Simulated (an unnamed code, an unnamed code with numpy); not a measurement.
# Carriers in SiC (Moissanite 3C), part 2 of 2

How do electrons and holes move in SiC (Moissanite 3C)? Find the band edges, their curvature and the transport coefficients against doping.

unnamed code; DFT PBE, scalar-relativistic, plane waves, PAW.

So far, gap on the ground-state mesh (eV): step 2 (a first look on a coarse mesh) 1.36; step 5 (k-mesh 10×10×10, smearing width 0.01 eV, other band count) 1.36.

### Step 6. Boltzmann transport at constant relaxation time

The bands are interpolated by star functions and summed on a fine mesh. With rigid bands and one relaxation time τ, the Seebeck coefficient is free of τ and the conductivities scale with it.

This step: DFT PBE, scalar-relativistic, plane waves, PAW (unnamed code with numpy post-processing).

Numbers from this step:

- hole density-of-states mass at 300 K: 3.19 m_e, all valleys
- electron density-of-states mass at 300 K: 0.69 m_e, all valleys; rough where light
- gap used: 1.359 eV

Rigid bands, constant relaxation time; rows that the mesh does not resolve are left out; x, y and z agree. Transport, by row, the first 40 of 47 rows:

```
T (K)  doping (cm^-3, + holes)  mu - E_VBM (eV)  S x (uV/K)  sigma/tau x (1/(Ω m s))  kappa_e/tau x (W/(m K s))  S² sigma/tau x (W/(m K² s))  R_H, B along z (cm³/C)  Lorenz number (1e-8 V²/K²)  conductivity mass (m_e)  minority/majority carriers  mean S with tau ~ 1/DOS (uV/K)
  300                 -1.00e21            1.846       -21.7                  7.76e19                    5.63e14                      3.65e10                -0.00572                        2.42                    0.363                    1.40e-32                           -10.4
  300                 -3.00e20            1.587         -46                  2.60e19                    1.83e14                      5.49e10                 -0.0193                        2.35                    0.326                    1.00e-27                           -27.7
  300                 -1.00e20            1.467       -89.7                  9.11e18                    5.96e13                      7.32e10                 -0.0577                        2.18                    0.309                    3.20e-25                           -62.5
  300                 -1.00e19            1.356      -249.7                  9.42e17                    5.33e12                      5.88e10                  -0.575                        1.88                    0.299                    2.30e-22                          -206.4
  300                 -3.00e18            1.321      -349.9                  2.84e17                    1.57e12                      3.47e10                   -1.91                        1.84                    0.298                    3.10e-21                          -304.4
  300                 -1.00e18            1.291      -443.5                  9.46e16                    5.20e11                      1.86e10                   -5.74                        1.83                    0.298                    2.90e-20                          -397.4
  300                 -1.00e17            1.231      -641.5                  9.46e15                    5.19e10                       3.89e9                   -57.4                        1.83                    0.298                    3.00e-18                            -595
  300                  1.00e17           0.1879       833.3                  5.03e15                    2.38e10                       3.50e9                    53.3                        1.58                     0.56                    3.00e-18                             799
  300                  1.00e18           0.1283       634.9                  5.03e16                    2.39e11                      2.03e10                    5.33                        1.58                     0.56                    3.00e-20                           600.7
  300                  3.00e18           0.0998       540.3                  1.51e17                    7.16e11                      4.41e10                    1.77                        1.58                     0.56                    3.30e-21                           506.2
  300                  1.00e19           0.0682       436.7                  5.03e17                    2.39e12                      9.59e10                   0.531                        1.59                    0.561                    2.90e-22                             403
  300                  3.00e19           0.0387       342.7                  1.50e18                    7.21e12                      1.76e11                   0.176                         1.6                    0.563                    3.10e-23                           310.1
  300                  1.00e20           0.0035       241.3                  4.94e18                    2.45e13                      2.88e11                  0.0519                        1.65                    0.571                    2.40e-24                           212.1
  300                  3.00e20          -0.0365       153.5                  1.42e19                    7.66e13                      3.35e11                  0.0165                        1.79                    0.594                    1.70e-25                           130.1
  300                  1.00e21          -0.1096        76.4                  4.28e19                    2.79e14                      2.50e11                 0.00446                        2.17                    0.658                    3.00e-27                            55.5
  600                 -1.00e21            1.841       -43.4                  7.72e19                    1.09e15                      1.46e11                -0.00571                        2.36                    0.365                    1.40e-16                           -21.9
  600                 -3.00e20            1.578       -88.3                  2.56e19                    3.35e14                      2.00e11                 -0.0193                        2.18                     0.33                    7.50e-14                           -57.7
  600                 -1.00e20            1.447      -154.7                  8.91e18                    1.07e14                      2.13e11                 -0.0578                           2                    0.316                    2.80e-12                          -116.2
  600                 -3.00e19            1.356      -245.9                  2.72e18                    3.08e13                      1.65e11                  -0.192                        1.89                     0.31                    5.50e-11                          -201.9
  600                 -1.00e19            1.291      -336.8                  9.13e17                    1.01e13                      1.04e11                  -0.577                        1.85                    0.309                    5.80e-10                          -290.7
  600                 -3.00e18            1.225      -439.1                  2.74e17                    3.02e12                      5.29e10                   -1.92                        1.83                    0.308                     6.90e-9                          -392.2
  600                 -1.00e18            1.168      -533.4                  9.15e16                    1.00e12                      2.60e10                   -5.77                        1.83                    0.308                     6.30e-8                          -486.3
  600                 -1.00e17            1.048      -731.6                  9.15e15                    1.01e11                       4.90e9                   -57.7                        1.83                    0.308                     6.30e-6                          -684.4
  600                  1.00e17           0.4292       912.5                  4.51e15                    4.50e10                       3.76e9                    48.5                        1.66                    0.625                     6.30e-6                           880.7
  600                  1.00e18           0.3101       714.1                  4.51e16                    4.48e11                      2.30e10                    4.85                        1.65                    0.625                     6.30e-8                           682.6
  600                  3.00e18           0.2532       619.5                  1.35e17                    1.34e12                      5.19e10                    1.62                        1.65                    0.625                     7.00e-9                             588
  600                  1.00e19           0.1906       515.9                  4.51e17                    4.48e12                      1.20e11                   0.485                        1.66                    0.625                    6.30e-10                           484.4
  600                  3.00e19           0.1329       421.5                  1.35e18                    1.35e13                      2.40e11                   0.161                        1.66                    0.627                    6.80e-11                           390.2
  600                  1.00e20           0.0675       318.9                  4.47e18                    4.53e13                      4.54e11                   0.048                        1.69                    0.631                    5.80e-12                           288.2
  600                  3.00e20           0.0014       227.7                  1.32e19                    1.39e14                      6.82e11                  0.0157                        1.76                    0.643                    5.40e-13                           198.1
  600                  1.00e21          -0.0935       136.8                  4.16e19                    4.87e14                      7.78e11                 0.00446                        1.95                    0.677                    2.60e-14                           109.6
  900                 -1.00e21            1.832       -64.5                  7.65e19                    1.57e15                      3.19e11                -0.00571                        2.28                    0.368                    4.00e-11                           -34.4
  900                 -3.00e20             1.56      -124.1                  2.52e19                    4.67e14                      3.87e11                 -0.0193                        2.06                    0.336                     4.40e-9                           -85.6
  900                 -1.00e20            1.413      -200.7                  8.69e18                    1.51e14                      3.50e11                 -0.0578                        1.92                    0.324                     8.80e-8                          -156.7
  900                 -3.00e19            1.297      -297.1                  2.64e18                    4.42e13                      2.33e11                  -0.193                        1.86                     0.32                     1.30e-6                          -250.1
  900                 -1.00e19            1.204      -389.6                  8.85e17                    1.46e13                      1.34e11                  -0.578                        1.84                    0.318                     1.30e-5                          -341.6
  900                 -3.00e18            1.109      -492.4                  2.66e17                    4.44e12                      6.45e10                   -1.93                        1.85                    0.318                     1.50e-4                          -444.1
  900                 -1.00e18            1.023      -585.7                  8.89e16                    1.65e12                      3.05e10                   -5.76                        2.06                    0.318                      0.0013                          -538.2
  900                 -1.00e17           0.8528      -681.5                  1.04e16                    1.79e12                       4.86e9                   -45.7                          19                        -                        0.11                            -716
  900                  1.00e17             0.68       598.9                  5.83e15                    2.99e12                       2.09e9                    11.4                          57                        -                        0.11                          -292.8
```

Mean of the diagonal. Table of Seebeck coefficient by p-type doping:

```csv
p-type doping (cm^-3),300 K (μV/K),600 K (μV/K),900 K (μV/K)
1.0e17,833,912,599
1.0e18,635,714,758
3.0e18,540,620,668
1.0e19,437,516,565
3.0e19,343,422,470
1.0e20,241,319,368
3.0e20,154,228,275
1.0e21,76.4,137,179
```

The density of states by energy, zero at the valence-band maximum; read off at these points:

energy (eV), density of states (states/eV/cell) and a bar:
```
    -1.50       1.00 ###########################
    -1.48       1.12 ##############################
    -1.40       0.98 ##########################
    -1.38       1.08 #############################
    -1.30       0.96 ##########################
    -1.28       1.08 #############################
    -1.20       0.95 #########################
    -1.14       1.11 ##############################
    -1.10       1.04 ############################
    -1.06       1.07 #############################
    -1.00       0.84 ######################
    -0.90       0.72 ###################
    -0.80       0.62 #################
    -0.70       0.54 ##############
    -0.60       0.56 ###############
    -0.50       0.48 #############
    -0.40       0.41 ###########
    -0.30       0.39 ##########
    -0.20       0.31 ########
    -0.10       0.24 ######
     0.00       0.02 
     0.10       0.00 
     0.20       0.00 
     0.30       0.00 
     0.40       0.00 
     0.50       0.00 
     0.60       0.00 
     0.70       0.00 
     0.80       0.00 
     0.90       0.00 
     1.00       0.00 
     1.10       0.00 
     1.20       0.00 
     1.30       0.00 
     1.40       0.02 
     1.50       0.03 #
     1.60       0.05 #
     1.70       0.06 ##
     1.80       0.07 ##
     1.90       0.09 ##
     2.00       0.09 ##
     2.10       0.07 ##
     2.20       0.12 ###
     2.30       0.14 ####
     2.40       0.15 ####
     2.50       0.15 ####
     2.60       0.20 #####
     2.70       0.22 ######
     2.80       0.22 ######
```

Settings: bands on 20×20×20 points, 1607 star functions (5 a point), sums on 120×120×120; no shift of the gap.

The thermal density-of-states mass of electrons, 0.69 mₑ, agrees with 0.65 mₑ from the curvature and the valley count.

### Step 7. Results

```
gap                                                      : 1.359 eV, indirect
valence-band maximum                                     : Γ
conduction-band minimum                                  : X
electron masses (mₑ)                                     : 0.218, 0.218, 0.631
electron valleys                                         : 3
hole masses along [100], from the top branch down (mₑ)   : 0.595, 0.595, 0.368
hole masses along [111], from the top branch down (mₑ)   : 1.65, 1.65, 0.205
Seebeck coefficient at 300 K, n-type 1e19 cm⁻³ (x, y, z) : -250, -250, -250 µV/K
Seebeck coefficient at 300 K, p-type 1e19 cm⁻³ (x, y, z) : 437, 437, 437 µV/K
```

**Reading.** SiC (Moissanite 3C) has an indirect gap of 1.36 eV at this level, from Γ to X, with conductivity masses of 0.28 mₑ (from the curvature) for electrons and 0.56 mₑ (thermal average) for holes. The conduction valley is anisotropic: its heaviest mass is 2.9 times its lightest. The valence top is 3-fold degenerate, so holes have several branches whose masses depend on direction. At 1e20 cm⁻³ and 300 K the power factor over τ is larger for holes, by a factor of 3.9; equal relaxation times are assumed, which favours heavy bands. At low doping and high temperature, carriers excited across this gap cut the Seebeck coefficient and raise the Lorenz number. Between 1e17 and 1e18 cm⁻³ the Seebeck coefficient of holes falls by 198 µV/K, the (k/e) ln 10 = 198 µV/K a decade of a non-degenerate gas. At 300 K and 1e18 cm⁻³ the holes give a Lorenz number of 1.58e-8 V²/K², against 1.86e-8 for one parabolic band: bands that are flat along one direction or narrow against kT pull it down (1.49e-8 in two dimensions). Semilocal functionals usually give gaps that are too small, and light masses that are too light along with them. The cell is held at the given size, where this functional leaves a pressure of 3.3 GPa; gaps, masses and elastic constants belong to that cell. Without spin–orbit coupling the valence top is threefold; the coupling would split off one band and change the heavy-hole masses.

Wall times in the study that this comes from, which may hold more runs than are used here (unnamed code, PBE, SiC, 2 atoms, cutoff 420 eV), all on 4 threads of Arm Neoverse V1, shared host:

| run | k-mesh | dense mesh | wall time |
| --- | --- | --- | --- |
| SCF | 8×8×8 | – | 0.93 s |
| SCF | 10×10×10 | – | 0.58 s |
| SCF, dense-mesh levels and bands, from a saved state | 10×10×10 | 20×20×20 | 1.8 s |
| SCF and states at listed k-points, from a saved state | 10×10×10 | – | 1.1 s |

[Launcher and loader lines and one remark on files are left out of these logs.]

[Logs are printed without paths, hosts, clocks, repeated set-up lines and the standing remarks that a program may print on its own settings, such as how far it seeks lower states.]

[Hosts, paths, dates, database ids (printed as entryN), source tags and the programs' standing remarks are cut or masked in the printed files.]
